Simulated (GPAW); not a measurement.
A computed Ag L₃-edge spectrum of one site in a crystal of Ag and Li. Method: GPAW, LDA, excited-electron core hole (neutral cell) in a small cell, dipole transitions, broadening that rises with energy.

Energy from the lowest empty level; intensity scaled to a mean of 1 over the first 20 eV:

```
E (eV)  intensity
  -2.0       0.01
  -1.5       0.04
  -1.0       0.08
  -0.5       0.16
   0.0       0.25
   0.5       0.35
   1.0       0.43
   1.5       0.49
   2.0       0.52
   2.5       0.54
   3.0       0.57
   3.5       0.63
   4.0       0.73
   4.5       0.88
   5.0       1.06
   5.5       1.27
   6.0       1.49
   6.5       1.64
   7.0       1.67
   7.5       1.56
   8.0       1.38
   8.5       1.21
   9.0       1.09
   9.5       1.03
  10.0       1.00
  10.5       0.98
  11.0       0.96
  11.5       0.96
  12.0       0.97
  12.5       1.00
  13.0       1.05
  13.5       1.09
  14.0       1.11
  14.5       1.09
  15.0       1.03
  15.5       0.96
  16.0       0.88
  16.5       0.84
  17.0       0.85
  17.5       0.91
  18.0       1.01
  18.5       1.14
  19.0       1.28
  19.5       1.40
  20.0       1.49
  20.5       1.53
  21.0       1.54
  21.5       1.53
  22.0       1.51
  22.5       1.48
  23.0       1.46
  23.5       1.44
  24.0       1.43
  24.5       1.42
  25.0       1.41
  25.5       1.40
  26.0       1.38
  26.5       1.36
  27.0       1.34
  27.5       1.33
  28.0       1.33
  28.5       1.34
  29.0       1.37
  29.5       1.40
  30.0       1.43
  30.5       1.45
  31.0       1.44
  31.5       1.41
  32.0       1.37
```

Question: What surroundings does the absorber have?

At an L edge the dipole rule selects empty d and s states; the absorber's d shell is nominally full, so the onset shows only d character mixed into the empty bands. It is atom 1 of LiAg (Pm-3m), with 8 Li at 2.74 Å and 6 Ag at 3.17 Å (cube and octahedron, as in bcc, site symmetry m-3m). Its main maxima below 30 eV lie at 6.8 eV (1.68), 14.0 eV (1.11) and 21.0 eV (1.54). A near-edge spectrum doesn't fix the structure by itself; it is matched against candidates. Only the L₃ part is meant: spin–orbit coupling of the core level isn't computed and the L₂ copy isn't added. The script folds with a Gaussian, whereas the core hole's own line is a Lorentzian, so the onset is too steep and the first peak too high. Lifetime broadening is put in by hand, and intensities beyond about 20 eV depend on it and on the partial waves. The structure is a published determination, not relaxed.

Measured cost of the runs behind these results (GPAW, LDA, LiAg, cutoff 500 eV), all on 4 MPI ranks of Arm Neoverse V2, shared host:

| run | atoms | k-mesh | spectrum's k-mesh | empty bands | core hole | wall time |
| --- | --- | --- | --- | --- | --- | --- |
| SCF | 2 | 8×8×8 | – | – | – | 5.5 s |
| core-level spectrum | 18 | 4×4×4 | 4×4×4 | 173 | XCH | 13 min |

[Banner, clock and machine lines of the logs are left out without a mark of their own.]

[Logs are printed without paths, hosts, clocks, repeated set-up lines and the standing remarks that a program may print on its own settings, such as how far it seeks lower states.]

[Hosts, paths, dates, database ids (printed as entryN), source tags and the programs' standing remarks are cut or masked in the printed files.]

[Lists of maxima count a maximum above −3 eV only where it reaches 4 % of the highest in the window and stands out from its surroundings by 2 % of it (1.5 % where it reaches 55 %); shoulders and weaker maxima are passed over, and of the rest the first, up to two pre-edge ones and the few strongest are named.]
